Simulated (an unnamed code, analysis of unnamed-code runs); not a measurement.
## H_i (6-fold void) in AlH3 (R-3c), charge +1

Wanted: the geometry of H_i (6-fold void) at charge +1 in AlH3 (R-3c), and the states that it brings. We take a cell of 64 host atoms with 1 H put in.

Program: the unnamed code. Level of theory: plane-wave PAW DFT, r2SCAN; relaxation and single points of a defect supercell at fixed charge in a uniform background. Results are calculated unless marked as measured.

### 1. The structure

The cell holds 65 atoms: 16 Al and 49 H. Its edges and angles: a = 9.364 Å, b = 9.364 Å, c = 9.364 Å, α = 56.5°, β = 56.5°, γ = 56.5°. It derives from AlH3 (space group R-3c). Nearest the centre at fractional (0.091, 0.091, 0.091): H65 at 0.00 Å, H16 at 1.81 Å, H19 at 1.81 Å, H36 at 1.81 Å, H15 at 1.84 Å, H37 at 1.84 Å, H22 at 1.84 Å, Al2 at 2.13 Å. The cell carries charge +1.

Known beforehand: the electronic dielectric constant, (4.62, 4.62, 4.82), and the static one, (11.29, 11.29, 13.67), computed on the host (DFPT, PBEsol, on the r2SCAN cell), and a cell off the functional's own equilibrium shifts the ionic part.

The cell's shortest repeat is 8.9 Å.

### 2. Relaxation, r2SCAN

Each atom starts 0.05 Å or so off its site in a random direction: a symmetric start keeps its symmetry, and would miss off-centre moves and Jahn–Teller distortions. Forces are taken at the zone centre alone. The cell holds 1 electron fewer than the neutral one, with a uniform background that keeps it neutral on the whole.

The input, qp1.relax_smeared/input.yaml:

```yaml
crystal:
  lattice:
    - [4.43282735, 2.5592941, 7.84086127]
    - [-4.43282735, 2.5592941, 7.84086127]
    - [0.0, -5.11858809, 7.8408613]
  atoms:
    - { symbol: Al, position: [0.25, 0.25, 0.25] }
    - { symbol: Al, position: [0.0, 0.0, 0.0] }
    - { symbol: H, position: [0.18866411, 0.375, 0.06133589] }
    - { symbol: H, position: [0.375, 0.06133589, 0.18866411] }
    - { symbol: H, position: [0.43866411, 0.31133589, 0.125] }
    - { symbol: H, position: [0.125, 0.43866411, 0.31133589] }
    - { symbol: H, position: [0.31133589, 0.125, 0.43866411] }
    - { symbol: H, position: [0.06133589, 0.18866411, 0.375] }
    - { symbol: Al, position: [0.25, 0.25, 0.75] }
    - { symbol: Al, position: [0.0, 0.0, 0.5] }
    - { symbol: H, position: [0.18866411, 0.375, 0.56133589] }
    - { symbol: H, position: [0.375, 0.06133589, 0.68866411] }
    - { symbol: H, position: [0.43866411, 0.31133589, 0.625] }
    - { symbol: H, position: [0.125, 0.43866411, 0.81133589] }
    - { symbol: H, position: [0.31133589, 0.125, 0.93866411] }
    - { symbol: H, position: [0.06133589, 0.18866411, 0.875] }
    - { symbol: Al, position: [0.25, 0.75, 0.25] }
    - { symbol: Al, position: [0.0, 0.5, 0.0] }
    - { symbol: H, position: [0.18866411, 0.875, 0.06133589] }
    - { symbol: H, position: [0.375, 0.56133589, 0.18866411] }
    - { symbol: H, position: [0.43866411, 0.81133589, 0.125] }
    - { symbol: H, position: [0.125, 0.93866411, 0.31133589] }
    - { symbol: H, position: [0.31133589, 0.625, 0.43866411] }
    - { symbol: H, position: [0.06133589, 0.68866411, 0.375] }
    - { symbol: Al, position: [0.25, 0.75, 0.75] }
    - { symbol: Al, position: [0.0, 0.5, 0.5] }
    - { symbol: H, position: [0.18866411, 0.875, 0.56133589] }
    - { symbol: H, position: [0.375, 0.56133589, 0.68866411] }
    - { symbol: H, position: [0.43866411, 0.81133589, 0.625] }
    - { symbol: H, position: [0.125, 0.93866411, 0.81133589] }
    - { symbol: H, position: [0.31133589, 0.625, 0.93866411] }
    - { symbol: H, position: [0.06133589, 0.68866411, 0.875] }
    - { symbol: Al, position: [0.75, 0.25, 0.25] }
    - { symbol: Al, position: [0.5, 0.0, 0.0] }
    - { symbol: H, position: [0.68866411, 0.375, 0.06133589] }
    - { symbol: H, position: [0.875, 0.06133589, 0.18866411] }
    - { symbol: H, position: [0.93866411, 0.31133589, 0.125] }
    - { symbol: H, position: [0.625, 0.43866411, 0.31133589] }
    - { symbol: H, position: [0.81133589, 0.125, 0.43866411] }
    - { symbol: H, position: [0.56133589, 0.18866411, 0.375] }
    - { symbol: Al, position: [0.75, 0.25, 0.75] }
    - { symbol: Al, position: [0.5, 0.0, 0.5] }
    - { symbol: H, position: [0.68866411, 0.375, 0.56133589] }
    - { symbol: H, position: [0.875, 0.06133589, 0.68866411] }
    - { symbol: H, position: [0.93866411, 0.31133589, 0.625] }
    - { symbol: H, position: [0.625, 0.43866411, 0.81133589] }
    - { symbol: H, position: [0.81133589, 0.125, 0.93866411] }
    - { symbol: H, position: [0.56133589, 0.18866411, 0.875] }
    - { symbol: Al, position: [0.75, 0.75, 0.25] }
    - { symbol: Al, position: [0.5, 0.5, 0.0] }
    - { symbol: H, position: [0.68866411, 0.875, 0.06133589] }
    - { symbol: H, position: [0.875, 0.56133589, 0.18866411] }
    - { symbol: H, position: [0.93866411, 0.81133589, 0.125] }
    - { symbol: H, position: [0.625, 0.93866411, 0.31133589] }
    - { symbol: H, position: [0.81133589, 0.625, 0.43866411] }
    - { symbol: H, position: [0.56133589, 0.68866411, 0.375] }
    - { symbol: Al, position: [0.75, 0.75, 0.75] }
    - { symbol: Al, position: [0.5, 0.5, 0.5] }
    - { symbol: H, position: [0.68866411, 0.875, 0.56133589] }
    - { symbol: H, position: [0.875, 0.56133589, 0.68866411] }
    - { symbol: H, position: [0.93866411, 0.81133589, 0.625] }
    - { symbol: H, position: [0.625, 0.93866411, 0.81133589] }
    - { symbol: H, position: [0.81133589, 0.625, 0.93866411] }
    - { symbol: H, position: [0.56133589, 0.68866411, 0.875] }
    - { symbol: H, position: [0.090567, 0.090567, 0.090567] }
  host:
    repeats: [2, 2, 2]
    atoms:
      - { symbol: Al, position: [0.5, 0.5, 0.5] }
      - { symbol: Al, position: [0.0, 0.0, 0.0] }
      # ... 6 more atoms of the perfect host
total_charge: 1
basis:
  ecutwfc: 500
  xc_grid: 2
hamiltonian:
  xc: r2scan
kpoints:
  mp_grid: { grid: [1, 1, 1] }
scf:
  occupations: { method: fermi_dirac, width: 0.01 }
  max_iter: 60
output:
  forces: true
  charged_corrections:
    epsilon: [4.62, 4.62, 4.82]
    static_epsilon: [11.29, 11.29, 13.67]
    defect_position: [0.090567, 0.090567, 0.090567]
relax:
  f_tol: 0.01
  max_steps: 80
  random_displacement: { amplitude: 0.05, seed: 4516 }
checkpoint:
  write: "../qp1.relax_smeared.run"
  compress: false
  write_wavefunctions: true
  write_every: 100000
```

Launch:

```
$ dft run input.yaml --threads 4 --pin off --max-ram 7536MiB --backend cpu --events-out ev --progress --plain --runs-dir out
```

Numbers of over 12 decimals in the logs are rounded to 6 here.

The program printed:

```text
[... repeated set-up lines and file paths are left out, and long positions are rounded to six places ...]
Engine: dft, aarch64-unknown-linux-gnu
Pseudopotentials: kind: paw
Pseudopotential: Al, paw, valence charge 3, recommended cutoff 500 eV (meta_gga), Al.paw
Pseudopotential: H, paw, valence charge 1, recommended cutoff 500 eV (meta_gga), H.paw
Functional definition: r2SCAN
  parameter k0 = 0.174
  parameter k1 = 0.065
  parameter a1 = 4.9479
  exchange = r2scan_x(k0 = k0, k1 = k1, a1 = a1)
  correlation = r2scan_c
Crystal: 65 atoms, lattice volume = 533.723 Å³
Basis set: ecut = 500 eV, 13541 PW (Γ), exchange–correlation on 144×144×144 points (8 copies of the dense FFT grid, shifted against one another)
Bands: 113, of which v1, the nominal top of the filled ones, is band 48 counted from 1 (47 counted from 0)
Symmetry: 1 space group operations
k-points: 1
Non-local potential: Al, projectors of the file, l = 0: 2, l = 1: 2, l = 2: 1
Non-local potential: H, projectors of the file, l = 0: 2, l = 1: 1
PAW form: soft (Blöchl's): semilocal exchange-correlation on the pseudo side does not see the compensation charge
PAW frozen core: Al, regenerated for the run's functional (the file was generated under x = pbe(κ = 0.804, μ = 0.219515), c = pbe(β = 0.066725))
PAW one-centre angular grid: Al, 302 points (default); XC on 160 Gauss nodes
PAW one-centre angular grid: H, 302 points (default); XC on 160 Gauss nodes
Initial density: superposition of atomic densities (neutral atoms scaled as one to the charged cell's electrons: chi_scale 0, normalization atom), corrected by the library's trained network
Initial wavefunctions: pseudopotential atomic-orbital guess
Functional: x = r2scan, c = r2scan; τ floored in thin density (d = 2e-4 eV/Å³)
SCF iter   1: F=—  HF=-9429.998985 eV  |F-HF|=—  |Δ(HF+E_count)|=         —  Δρ=1.30e-2  dr2=1.40e0  dr2_τ=2.65e-1  ethr=1.77e-3  ⟨swp⟩=6.0  Hψ=566  notcnv=0  defer=45
preconditioner: auto → Resta (q_TF=auto, 2.050 Å⁻¹)  ε∞=2.7  [insulator: Δε(μ)=2.299 eV  Ē_g=12.159 eV  σ=0.010 eV  W_gap=1.00  n_scr=70 (ndim 8)  ℏωp=15.7 eV  f_vac=0.000  D(μ)=0.00/eV (n_scr^D=0)  ε∞_Penn≈2.7]
SCF iter   2: F=—  HF=-9430.049210 eV  |F-HF|=—  |Δ(HF+E_count)|=   5.02e-2  Δρ=5.71e-3  dr2=1.82e-1  dr2_τ=1.77e-3  ethr=1.46e-3  ⟨swp⟩=3.0  Hψ=186  notcnv=0  defer=57
SCF iter   3: F=—  HF=-9430.027474 eV  |F-HF|=—  |Δ(HF+E_count)|=   2.17e-2  Δρ=1.51e-3  dr2=1.29e-2  dr2_τ=2.27e-4  ethr=1.89e-4  ⟨swp⟩=3.0  Hψ=112  notcnv=0  defer=57
SCF iter   4: F=—  HF=-9430.027268 eV  |F-HF|=—  |Δ(HF+E_count)|=   2.06e-4  Δρ=3.05e-4  dr2=4.48e-4  dr2_τ=1.58e-5  ethr=1.35e-5  ⟨swp⟩=3.0  Hψ=112  notcnv=0  defer=57
SCF iter   5: F=—  HF=-9430.027517 eV  |F-HF|=—  |Δ(HF+E_count)|=   2.49e-4  Δρ=6.64e-5  dr2=2.85e-5  dr2_τ=3.56e-7  ethr=4.66e-7  ⟨swp⟩=2.0  Hψ=161  notcnv=0  defer=57
SCF iter   6: F=-9430.027517 eV  HF=-9430.027516 eV  |F-HF|=2.57e-7  |Δ(HF+E_count)|=   5.98e-7  Δρ=9.71e-6  dr2=4.86e-7  dr2_τ=9.62e-9  ethr=2.60e-9  ⟨swp⟩=4.0  Hψ=243  notcnv=0
SCF 1 converged in 6 iterations: F = -9430.027517 eV  dr2 = 4.86e-7
  greatest PAW one-centre occupation: 0.385 electrons in one spin orbital (limit 2), on the H atom at site 2 (counted from 0), in its partial waves of l = 0
relax step   1: F+E_penalty+E_count = -9430.02751670 eV  Δ(F+E_penalty+E_count) = +0.000e0 eV  max|allowed force component| = 1.032e0 eV/Å  Δτ_max = 0.0000 Å  (6 SCF iters, dr2 threshold 2.50e-6 eV, accepted)
[... the SCF cycles and remarks between the steps are left out from here to the last step ...]
relax step   2: F+E_penalty+E_count = -9431.01185741 eV  Δ(F+E_penalty+E_count) = -9.843e-1 eV  max|allowed force component| = 4.726e-1 eV/Å  Δτ_max = 0.1983 Å  (5 SCF iters, dr2 threshold 6.66e-5 eV, accepted)
relax step   3: F+E_penalty+E_count = -9431.34503690 eV  Δ(F+E_penalty+E_count) = -3.332e-1 eV  max|allowed force component| = 9.220e-1 eV/Å  Δτ_max = 0.1925 Å  (5 SCF iters, dr2 threshold 1.40e-5 eV, accepted)
relax step   4: F+E_penalty+E_count = -9431.66366911 eV  Δ(F+E_penalty+E_count) = -3.186e-1 eV  max|allowed force component| = 1.094e0 eV/Å  Δτ_max = 0.2000 Å  (5 SCF iters, dr2 threshold 1.00e-4 eV, accepted)
relax step   5: F+E_penalty+E_count = -9432.20463494 eV  Δ(F+E_penalty+E_count) = -5.410e-1 eV  max|allowed force component| = 1.171e0 eV/Å  Δτ_max = 0.1961 Å  (5 SCF iters, dr2 threshold 1.00e-4 eV, accepted)
relax step   6: F+E_penalty+E_count = -9432.46309027 eV  Δ(F+E_penalty+E_count) = -2.585e-1 eV  max|allowed force component| = 2.358e0 eV/Å  Δτ_max = 0.1954 Å  (5 SCF iters, dr2 threshold 1.00e-4 eV, accepted)
relax step   7: F+E_penalty+E_count = -9432.87212907 eV  Δ(F+E_penalty+E_count) = -4.090e-1 eV  max|allowed force component| = 5.782e-1 eV/Å  Δτ_max = 0.1999 Å  (5 SCF iters, dr2 threshold 1.00e-4 eV, accepted)
relax step   8: F+E_penalty+E_count = -9433.07014864 eV  Δ(F+E_penalty+E_count) = -1.980e-1 eV  max|allowed force component| = 7.356e-1 eV/Å  Δτ_max = 0.1979 Å  (5 SCF iters, dr2 threshold 2.09e-5 eV, accepted)
relax step   9: F+E_penalty+E_count = -9433.13745525 eV  Δ(F+E_penalty+E_count) = -6.731e-2 eV  max|allowed force component| = 7.047e-1 eV/Å  Δτ_max = 0.1936 Å  (5 SCF iters, dr2 threshold 3.38e-5 eV, accepted)
relax step  10: F+E_penalty+E_count = -9433.23015371 eV  Δ(F+E_penalty+E_count) = -9.270e-2 eV  max|allowed force component| = 1.952e-1 eV/Å  Δτ_max = 0.2000 Å  (5 SCF iters, dr2 threshold 1.00e-4 eV, accepted)
relax step  11: F+E_penalty+E_count = -9433.24399291 eV  Δ(F+E_penalty+E_count) = -1.384e-2 eV  max|allowed force component| = 1.880e-1 eV/Å  Δτ_max = 0.2000 Å  (5 SCF iters, dr2 threshold 2.92e-6 eV, accepted)
relax step  12: F+E_penalty+E_count = -9433.26085008 eV  Δ(F+E_penalty+E_count) = -1.686e-2 eV  max|allowed force component| = 6.341e-2 eV/Å  Δτ_max = 0.0490 Å  (5 SCF iters, dr2 threshold 2.71e-6 eV, accepted)
relax step  13: F+E_penalty+E_count = -9433.26202867 eV  Δ(F+E_penalty+E_count) = -1.179e-3 eV  max|allowed force component| = 3.008e-2 eV/Å  Δτ_max = 0.0196 Å  (5 SCF iters, dr2 threshold 4.58e-7 eV, accepted)
relax step  14: F+E_penalty+E_count = -9433.26211523 eV  Δ(F+E_penalty+E_count) = -8.656e-5 eV  max|allowed force component| = 2.254e-2 eV/Å  Δτ_max = 0.0056 Å  (5 SCF iters, dr2 threshold 1.03e-7 eV, accepted)
relax step  15: F+E_penalty+E_count = -9433.26218747 eV  Δ(F+E_penalty+E_count) = -7.224e-5 eV  max|allowed force component| = 8.902e-3 eV/Å  Δτ_max = 0.0018 Å  (3 SCF iters, dr2 threshold 1.14e-7 eV, accepted)
iter 1 solved again at ethr=7.85e-11 eV; its pass at ethr=3.10e-3 eV (dr2=7.54e-8 eV) is discarded
SCF iter   1: F=—  HF=-9433.262187 eV  |F-HF|=—  |Δ(HF+E_count)|=         —  Δρ=3.56e-6  dr2=7.54e-8  dr2_τ=2.24e-9  ethr=7.85e-11  ⟨swp⟩=1.0  Hψ=314  notcnv=0  defer=58
SCF iter   2: F=-9433.262187 eV  HF=-9433.262187 eV  |F-HF|=1.11e-8  |Δ(HF+E_count)|=   4.24e-8  Δρ=2.19e-6  dr2=2.65e-8  dr2_τ=3.28e-10  ethr=7.85e-11  ⟨swp⟩=3.0  Hψ=213  notcnv=0
SCF 16 converged in 2 iterations: F = -9433.262187 eV  dr2 = 2.65e-8
relax step  16: F+E_penalty+E_count = -9433.26218749 eV  Δ(F+E_penalty+E_count) = -1.495e-8 eV  max|allowed force component| = 8.909e-3 eV/Å  Δτ_max = 0.0000 Å  (2 SCF iters, accepted)
NSCF: frozen V_eff on 1 k-points
the band table was solved once a step of the walk had ended and its energy, with any forces and stress, was formed, with the checks that follow a solve (692 applications of the Hamiltonian). They found nothing against the state; [...]
iter 1 solved again at ethr=2.76e-11 eV; its pass at ethr=3.10e-3 eV (dr2=2.65e-8 eV) is discarded
SCF iter   1: F=—  HF=-9433.262187 eV  |F-HF|=—  |Δ(HF+E_count)|=         —  Δρ=2.19e-6  dr2=2.65e-8  dr2_τ=3.28e-10  ethr=2.76e-11  ⟨swp⟩=1.0  Hψ=314  notcnv=0
SCF iter   2: F=-9433.262187 eV  HF=-9433.262187 eV  |F-HF|=5.13e-9  |Δ(HF+E_count)|=   8.91e-9  Δρ=1.33e-6  dr2=9.49e-9  dr2_τ=1.17e-10  ethr=2.76e-11  ⟨swp⟩=3.0  Hψ=185  notcnv=0
SCF 17 converged in 2 iterations: F = -9433.262187 eV  dr2 = 9.49e-9
NSCF: frozen V_eff on 1 k-points
the band table was solved once a step of the walk had ended and its energy, with any forces and stress, was formed, with the checks that follow a solve (452 applications of the Hamiltonian). They found nothing against the state; [...]
SCF converged after 2 iterations
Free energy (F): -9433.262187 eV
Harris-Foulkes:  -9433.262187 eV  (|F-HF|=5.13e-9)
Internal energy: -9433.262187 eV  (E = F + TS)
E sigma→0 (E₀):  -9433.262187 eV
Fermi energy:    2.446776 eV
--- Per-component energies (eV) ---
  E_band       = -225.662989
  E_kinetic    = 1083.815147
  E_local      = -744.638368  (includes V_loc(G=0)·N_el)
  E_nonlocal   = 214.635585
  E_hartree    = 194.189287
  E_xc         = -1041.552149
  E_vxc        = -1125.889518  (∫ρ·V_xc dr)
  E_paw        = -7594.862027  (= ΣΔE_a)
  E_vpaw       = -88.052771  (= ΣTr[D̂ρ^β])
  E_aug_tail   = -0.023406  (compensation charges beyond the density's cutoff)
  E_vtau       = 46.111795  (kinetic-family band-sum trace: ∫τ·v_τ [+ j·A + Jᵃ·Aᵃ] dr)
  E_ewald      = -1543.864528
  E_core_change = -0.961729  (= ΣΔE_core)
  E_smearing   = -0.000000  (= −TS)
  E_closure    = -0.000000  (closes the sum)
  E_deformation_potential = 10.310516  (in the stress; not in F)
  Σ components = -9433.262187   (vs F -9433.262187, Δ=0.00e0)
--- Forces (eV/Å), atoms counted from 1 ---
  atom   1  Al     0.00019960     0.00051610    -0.00025534
  atom   2  Al    -0.00029164    -0.00002242     0.00052592
  [... 6 atoms left out ...]
  atom   9  Al     0.00007267     0.00005242    -0.00026413
  [... 5 atoms left out ...]
  atom  15  H     -0.00025102    -0.00000866    -0.00002477
  atom  16  H     -0.00036632    -0.00013319     0.00016234
  [... 2 atoms left out ...]
  atom  19  H      0.00032701    -0.00007791     0.00012701
  [... 2 atoms left out ...]
  atom  22  H      0.00560386     0.00364949     0.00837326
  [... 10 atoms left out ...]
  atom  33  Al    -0.00022310     0.00073469    -0.00009761
  [... 2 atoms left out ...]
  atom  36  H      0.00002390    -0.00013326    -0.00051469
  atom  37  H      0.00002842     0.00036847    -0.00004000
  [... 27 atoms left out ...]
  atom  65  H     -0.00650386    -0.00298347    -0.00889809
  max |Σ_I F_I| component: 7.54e-4 eV/Å
--- Charged-cell corrections in eV (Makov–Payne, q = +1.000 e, ε = [11.290, 11.290, 13.670]) ---
  F (periodic)     = -9433.262187  (uncorrected; the corrections below are reported, never added to it)
  E_corr1          = +0.213037  (monopole, q²α_M/2ε̄L, of the cell on which ε is isotropic)
  F Makov-Payne    = -9433.049150  (F + E_corr1; no measured alignment; for a localised charge, not one spread in a band: unchecked)
  no potential alignment in this run, which stands beside a crystal: run the host's input off dft write-host-input, and read the two finished runs by dft place-levels (neither reads a slab, a wire or a sheet, whose cell leaves a vacuum)
--- Band table (eV) ---
  k-point 0: bands = ["-8.1812", "-6.8284", "-5.9480", "-5.6754", [... 105 left out ...] "13.1696", "13.2414", "13.6017", "13.7374"]
--- Relaxed structure (16 steps of the walk, 16 accepted, 0 SCFs on fresh bases) ---
  F+E_penalty+E_count = -9433.26218749 eV   max|allowed force component| = 8.909e-3 eV/Å
  atoms:
    - { symbol: Al, position: [0.250116, 0.251638, 0.247879] }
    - { symbol: Al, position: [-0.000511, 0.001123, -0.002647] }
    [... 6 atoms left out ...]
    - { symbol: Al, position: [0.250206, 0.251471, 0.747036] }
    [... 5 atoms left out ...]
    - { symbol: H, position: [0.309040, 0.124066, 0.939278] }
    - { symbol: H, position: [0.058918, 0.191185, 0.874725] }
    [... 2 atoms left out ...]
    - { symbol: H, position: [0.196313, 0.867403, 0.056953] }
    [... 2 atoms left out ...]
    - { symbol: H, position: [0.166913, 0.986783, 0.260186] }
    [... 10 atoms left out ...]
    - { symbol: Al, position: [0.748469, 0.253916, 0.245740] }
    [... 2 atoms left out ...]
    - { symbol: H, position: [0.883136, 0.055687, 0.193123] }
    - { symbol: H, position: [0.940586, 0.309702, 0.124935] }
    [... 27 atoms left out ...]
    - { symbol: H, position: [0.082830, -0.011212, 0.262218] }
```

Wall time 95 s (4 threads of Arm Neoverse N1, shared host); peak memory 0.81 GiB; 6.1 min of CPU time.

Step by step:

```
step  energy less that of the first step (eV)  largest force component (eV/Å)
   1                                   0.0000                          1.0324
   2                                  -0.9843                          0.4726
   3                                  -1.3175                          0.9220
   4                                  -1.6362                          1.0940
   5                                  -2.1771                          1.1706
   6                                  -2.4356                          2.3578
   7                                  -2.8446                          0.5782
   8                                  -3.0426                          0.7356
   9                                  -3.1099                          0.7047
  10                                  -3.2026                          0.1952
  11                                  -3.2165                          0.1880
  12                                  -3.2333                          0.0634
  13                                  -3.2345                          0.0301
  14                                  -3.2346                          0.0225
  15                                  -3.2347                          0.0089
  16                                  -3.2347                          0.0089
```

The atoms that moved most (Å, from the sites as typed, ahead of the random displacement, the mean shift of all atoms taken out):

```
atom      dx      dy      dz  length
 H65   0.415  -1.158   0.484   1.322
 H22  -0.030   0.493   0.302   0.579
Al17   0.253   0.057  -0.196   0.325
Al10  -0.176  -0.190   0.171   0.310
 H20   0.211  -0.096  -0.120   0.262
 H44  -0.022  -0.231   0.095   0.251
 H46  -0.077   0.133  -0.012   0.154
  H5   0.072   0.043  -0.068   0.108
```

The largest force component ends at 0.0089 eV/Å, within the tolerance of 0.01 eV/Å. The energy fell by 3.23 eV, counted from the randomly displaced start.

Neighbours of H65 at the end:

```
atom  distance (Å)
 H22         0.767
 H36         1.976
 H19         2.222
Al17         2.224
 H39         2.236
Al10         2.250
 H37         2.380
 H24         2.428
```

Among the atoms that came to bonding distance: H22–H65 0.77 Å (from 1.84).

[end of part 1 of 2]

[Logs are printed without paths, hosts, clocks, repeated set-up lines and the standing remarks that a program may print on its own settings, such as how far it seeks lower states.]

[Hosts, paths, dates, database ids (printed as entryN), source tags and the programs' standing remarks are cut or masked in the printed files.]

[A defect's name tells the site on which it was built; relaxed atoms can leave that site.]

[For some hosts the program warned that the k-mesh of the response run may be too coarse for force constants and the static dielectric constant; such warnings are not shown here.]
